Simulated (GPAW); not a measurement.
# Bands by layer and vacuum level of monolayer T-TiS2, part 3 of 3

Wanted: the bands by layer, the work function or ionisation potential, and valence spectra of monolayer T-TiS2.

GPAW 26.7.0; DFT, PBEsol, PAW datasets of GPAW, plane waves, scalar-relativistic.

So far, gap on the k-mesh (eV): step 3 (layer-resolved bands, DOS and potential) 0.0538.

### Step 4. Other settings: mixer = [0.2, 10, 100]

This step: DFT, PBEsol, PAW datasets of GPAW, plane waves, scalar-relativistic; changed: mixer = [0.2, 10, 100] (GPAW 26.7.0).

Some settings are changed to see whether the read-outs move.

The input, run.py:

```python
import json
import numpy as np
from ase import Atoms
from ase.parallel import paropen
from gpaw import GPAW, PW, FermiDirac, Mixer, MixerDif, setup_paths

setup_paths.insert(0, '.')
atoms = Atoms(['S', 'Ti', 'S'],
              cell=[[3.412, 0.0, 0.0], [-1.706, 2.954879, 0.0], [0.0, 0.0, 17.8475]],
              scaled_positions=[[0.333334, 0.666668, 0.578452], [0.0, 0.0, 0.5], [0.666666, 0.333332, 0.421548]],
              pbc=(True, True, True))
params = dict(mode=PW(420),
              xc='PBEsol',
              kpts={'size': (12, 12, 1), 'gamma': True},
              occupations=FermiDirac(0.02),
              nbands=-8,
              maxiter=200,
              txt='gs.txt',
              mixer=Mixer(0.2, 10, 100))
atoms.calc = calc = GPAW(**params)
atoms.get_potential_energy()
ef = calc.get_fermi_level()
nk, ns = len(calc.get_ibz_k_points()), calc.get_number_of_spins()
out = dict(free=atoms.get_potential_energy(force_consistent=True), ef=ef, nel=calc.get_number_of_electrons(), cell=atoms.cell[:], frac=atoms.get_scaled_positions(wrap=False),
           eig=[[calc.get_eigenvalues(k, s) for k in range(nk)] for s in range(ns)], forces=atoms.get_forces(apply_constraint=False))
out['v'] = calc.get_electrostatic_potential().mean(axis=(0, 1))
dos = calc.dos(shift_fermi_level=False)
e = ef + np.arange(-30, 12, 0.05)
out['e'], out['dos'] = e - ef, dos.raw_dos(e, width=0.12)
with paropen('out.json', 'w') as f:
    json.dump(out, f, default=lambda a: a.tolist())
```

On the command line:

```sh
$ gpaw-setup -f PBEsol S > setup.log
$ gpaw-setup -f PBEsol Ti > setup.log
$ OMP_NUM_THREADS=1 mpirun -n 4 gpaw python run.py > run.log
```

Numbers of over 12 decimals in the logs are rounded to 6 here.

The log of the run:

```text
__  _  _
 | _ |_)|_||  |
 |__||  | ||/\| - 26.7.0

units:  Angstrom and eV
cores:  4
OpenMP: True

Versions:

Paths:

Git-hashes:

OMP_NUM_THREADS: 1

Environment variables:
  GPAW_CPUPY:          False
  GPAW_DEBUG:          False
  GPAW_MPI_BACKEND:    cgpaw
  GPAW_MPI_OPTIONS:    None
  GPAW_NO_C_EXTENSION: False
  GPAW_NO_GPU_MPI:     False
  GPAW_TRACE:          False
  GPAW_USE_GPUS:       False

Input parameters:
  mode=PW(ecut=420.0),
  kpts=MonkhorstPack(size=(12, 12, 1), gamma=True),
  maxiter=200,
  mixer=Pulay(name='pulay', nmaxold=10, beta=0.2, weight=100, sigma=0.015, g_ss=None),
  nbands=-8,
  occupations=Occupations(name='fermi-dirac', width=0.02, fixmagmom=False),
  xc=XC(name='PBEsol')

Diagonalizing LCAO Hamiltonian
Converting LCAO to pw mode

         S

       Ti
            S

Atoms  # Å, Bohr magnetons
|   | symbol |        x |        y |         z |    initial magnetic moments |
|---|--------|----------|----------|-----------|-----------------------------|
| 0 |      S | 0.000000 | 1.969923 | 10.323922 | ( 0.0000,  0.0000,  0.0000) |
| 1 |     Ti | 0.000000 | 0.000000 |  8.923750 | ( 0.0000,  0.0000,  0.0000) |
| 2 |      S | 1.706000 | 0.984956 |  7.523578 | ( 0.0000,  0.0000,  0.0000) |

Unit cell  # Å
| periodic |         x |        y |         z |   lengths |     angles |
|----------|-----------|----------|-----------|-----------|------------|
|      yes |  3.412000 | 0.000000 |  0.000000 |  3.412000 |  90.000000 |
|      yes | -1.706000 | 2.954879 |  0.000000 |  3.412000 |  90.000000 |
|      yes |  0.000000 | 0.000000 | 17.847500 | 17.847500 | 119.999997 |

Number of symmetries: 4
Symmetry operations  # r_c * U_cc + t_c -> r_c
|   | kind |            matrix            |
|---|------|------------------------------|
| 0 |  E   |  1, 0, 0,  0, 1, 0,  0, 0, 1 |
| 1 |  C2  |  1, 0, 0, -1,-1, 0,  0, 0,-1 |
| 2 |  σ   | -1, 0, 0,  1, 1, 0,  0, 0, 1 |
| 3 |  i   | -1, 0, 0,  0,-1, 0,  0, 0,-1 |

BZ-sampling:
  Number of BZ points: 144
  Number of IBZ points: 43

  Monkhorst-Pack size: [12, 12, 1]
  Monkhorst-Pack shift: [0.041667, 0.041667, 0.0]

K-points  # in reciprocal-cell coordinates
|     |                                coordinates |     weight |
|-----|--------------------------------------------|------------|
|   0 | ( -0.00000000,  -0.00000000,   0.00000000) | 0.00694444 |
|   1 | ( -0.00000000,   0.08333333,   0.00000000) | 0.01388889 |
|   2 | ( -0.00000000,   0.16666667,   0.00000000) | 0.01388889 |
|   3 | ( -0.00000000,   0.25000000,   0.00000000) | 0.01388889 |
|   4 | ( -0.00000000,   0.33333333,   0.00000000) | 0.01388889 |
|   5 | ( -0.00000000,   0.41666667,   0.00000000) | 0.01388889 |
|   6 | ( -0.00000000,   0.50000000,   0.00000000) | 0.00694444 |
|   7 | (  0.08333333,  -0.00000000,   0.00000000) | 0.02777778 |
|   8 | (  0.08333333,   0.08333333,   0.00000000) | 0.02777778 |
|   9 | (  0.08333333,   0.16666667,   0.00000000) | 0.02777778 |
| ... |                                            |            |
|  42 | (  0.50000000,   0.50000000,   0.00000000) | 0.01388889 |

Plane wave coefficients: 3551
Cutoff: 420.0 eV

Spin-components: 1 (collinear spins)
Bands:           20
Projectors:      16
Spin-degeneracy: 2
Datatype:        complex128

  Storage: CPU
  Wave functions: 48_861_760 bytes (12_215_440 per core)
  Projectors: 56_191_024 bytes (14_047_756 per core)

Parallelization:
  kpt:    4
  domain: 1
  band:   1

Density:
  Valence electrons: 24.0
  Components: 1
  Grid points: [18 18 90]
  Charge: 0.0  # |e|

Potential:
  Grid points: [18 18 90]

species:
  S:
    name:    Sulfur
    Z:       16.0
    valence: 6
    core:    10
    charge:  0.0  # [|e|]
    compensation charges:
      type: gauss
      rc: 0.24  # [Å]
      lmax: 2
    cutoffs:
      filter: 1.77  # [Å]
      core: 1.66  # [Å]
    projectors
    | kind |    occ | energy [eV] | rcut [Å] |
    |------|--------|-------------|----------|
    |   3s |  2.000 |     -17.192 |    0.974 |
    |   3p |  4.000 |      -6.978 |    0.979 |
    |    s |        |      10.020 |    0.974 |
    |    p |        |      20.234 |    0.979 |
    |    d |        |       0.000 |    0.900 |

    Using partial waves for S as LCAO basis

  Ti:
    name:    Titanium
    Z:       22.0
    valence: 12
    core:    10
    charge:  0.0  # [|e|]
    compensation charges:
      type: gauss
      rc: 0.38  # [Å]
      lmax: 2
    cutoffs:
      filter: 2.23  # [Å]
      core: 1.02  # [Å]
    projectors
    | kind |    occ | energy [eV] | rcut [Å] |
    |------|--------|-------------|----------|
    |   3s |  2.000 |     -62.441 |    1.270 |
    |   4s |  2.000 |      -4.477 |    1.270 |
    |   3p |  6.000 |     -38.776 |    1.058 |
    |   4p |  0.000 |      -1.449 |    1.058 |
    |   3d |  2.000 |      -4.275 |    1.058 |
    |    d |        |      22.937 |    1.058 |

    Using partial waves for Ti as LCAO basis

Reference energy: -44878.146307  # eV

eigensolver:
  PPCG
  Converge bands: occupied
  niter=2

density mixing:
  Pulay-Mixer
  Linear mixing parameters: 0.2
  Old densities: 10
  Fourier metric: weight=100, sigma=0.015

occupation numbers:
  Fermi-Dirac:
    width: 0.0200  # eV

poisson solver:
  ecut: 3360.0  # eV

xc functional:
  name: PBEsol with 2 nearest neighbor stencil

Initialization done in: 1.753 s

convergence criteria:
- Maximum [total energy] change in last 3 cyles: 0.0005 eV / valence electron
- Maximum integral of absolute [dens]ity change: 0.0001 electrons / valence electron
- Maximum integral of absolute [eigenst]ate change: 4e-08 eV^2 / valence electron
maximum number of iterations: 200

SCF iterations
|iter     |     time |      energy | eigst |  dens |
|---------|----------|-------------|-------|-------|
|iter:   1|       0s |  -20.618471 | +0.11 |       |
|iter:   2|       1s |  -19.956924 | -1.21 | -1.04 |
|iter:   3|       2s |  -19.828218 | -1.79 | -1.32 |
|iter:   4|       3s |  -19.789951 | -2.06 | -1.46 |
|iter:   5|       3s |  -19.823194 | -2.43 | -1.71 |
|iter:   6|       4s |  -19.789534 | -2.76 | -1.76 |
|iter:   7|       5s |  -19.789486 | -3.86 | -2.80 |
|iter:   8|       6s |  -19.789478c| -5.01 | -3.07 |
|iter:   9|       6s |  -19.789486c| -5.72 | -3.51 |
|iter:  10|       7s |  -19.789486c| -6.39 | -4.10c|
|iter:  11|       8s |  -19.789486c| -7.01 | -4.70c|
|iter:  12|       9s |  -19.789486c| -7.50c| -5.03c|

Converged in 12 steps
SCF loop duration: 8.811 s (0.734 s/step)
Energy contributions relative to reference atoms: (reference = -44878.146307)

Energy contributions:
  Kinetic:          18.039090
  Coulomb:         -20.890403
  Zero:              0.172060
  External:          0.000000
  Xc:              -17.109806
  Entropy:          -0.000852
  Spinorbit:         0.000000
  ----------------------------
  Free energy:     -19.789912
  Extrapolated:    -19.789486

dipole moment: (-5.474580, -9.482251, 0.000004)  # |e|*Ang

Fermi level: -2.074
Eigenvalues  # (at kpt = [-0.000, -0.000, 0.000])
| band index |      eig [eV] | occ [0-2] |
|------------|---------------|-----------|
|          0 |       -59.541 |     2.000 |
|        ... |               |           |
|          4 |       -15.684 |     2.000 |
|          5 |       -14.389 |     2.000 |
|          6 |        -6.733 |     2.000 |
|          7 |        -4.954 |     2.000 |
|          8 |        -4.954 |     2.000 |
|          9 |        -3.480 |     2.000 |
|         10 |        -2.093 |     1.430 |
|         11 |        -2.093 |     1.430 |
|         12 |        -1.698 |     0.000 |
|         13 |        -1.698 |     0.000 |
|         14 |        -0.991 |     0.000 |
|         15 |         1.618 |     0.000 |
|         16 |         1.618 |     0.000 |
|         17 |         3.154 |     0.000 |
|         18 |         3.489 |     0.000 |
|         19 |         4.176 |     0.000 |

Gap: 0.053 eV
Transition (v -> c):
  (s=0, k=0, n=11, [-0.00, -0.00, 0.00]) -> (s=0, k=42, n=12, [0.50, 0.50, 0.00])
Direct/indirect transitions are different
Direct gap: 0.394 eV
Transition at: (s=0, k=0, n=11, [-0.00, -0.00, 0.00])

Forces  # eV/Ang
|       x |        y |        z |
|---------|----------|----------|
| 0.00000 | -0.00000 |  0.00494 |  # S    0
| 0.00000 |  0.00000 |  0.00000 |  # Ti   1
| 0.00000 |  0.00000 | -0.00494 |  # S    2

Force computation time: 0.057  # s
```

Elapsed: 12 s, on 4 MPI ranks of Intel Xeon 6975P-C (Granite Rapids), shared host.

This step gave:

```
gap on the k-mesh : 0.05342 eV
```

The DOS has structure finer than the step of the table below, so its rows give means over 1 eV, whole bins alone (the curve runs from -14.8 to 5.27 eV). Peaks (eV: height): -11.9: 7.08, -4.1: 5.93, -2.8: 8.36, -1.8: 4.33, 1.5: 7.14, 3.0: 4.19, 3.5: 3.98.

Table of DOS by E, zero at the valence-band maximum; means over each step:

```tsv
E (eV)	DOS (states/eV/cell)
-14	0.0630
-13	0.774
-12	3.16
-11	3.5e-5
-10	0
-9	0
-8	0
-7	0
-6	0.00147
-5	1.00
-4	2.96
-3	3.83
-2	2.46
-1	1.66
0	0.870
1	2.82
2	2.41
3	2.35
4	1.65
```

Side by side:

```tsv
quantity	this run	base run	difference
ionisation potential, upper face (eV)	5.7917	5.7918	-1.0e-4
upper vacuum level less the lowest empty level (Kohn–Sham affinity) (eV)	5.7383	5.738	3.0e-4
gap on the k-mesh (eV)	0.053420	0.053781	-3.6e-4
```

The ionisation potential, upper vacuum level less the lowest empty level (Kohn–Sham affinity) and gap on the k-mesh move by 0.00 eV at most against the base run, and the converged energy is the same to the last digits.

### Step 5. Outcome

- ionisation potential: 5.79 eV
- electron affinity (Kohn–Sham): 5.74 eV

**Reading.** The valence top of monolayer T-TiS2 lies 5.79 eV below the vacuum and the lowest empty level 5.74 eV. The gap on the path is indirect, from Γ to M. The run has no spin polarisation and ends without a clear gap; magnetic or distorted states weren't searched for. The k-mesh is coarse for a metal, so the DOS at the Fermi level and fine peaks carry mesh artefacts. The in-plane lattice is the parent's, not this functional's own. Small or evenly spaced maxima in the DOS and spectra can be ripples of the k-mesh. The affinity uses the Kohn–Sham gap, which is too small, so the true affinity is lower and the true ionisation potential usually higher.

[Logs are printed without paths, hosts, clocks, repeated set-up lines and the standing remarks that a program may print on its own settings, such as how far it seeks lower states.]

[Hosts, paths, dates, database ids (printed as entryN), source tags and the programs' standing remarks are cut or masked in the printed files.]

[Maps of the electrostatic potential energy from the unnamed code leave out the sawtooth potential of an applied field or a dipole correction, so their vacuum need not be flat; work functions include it.]
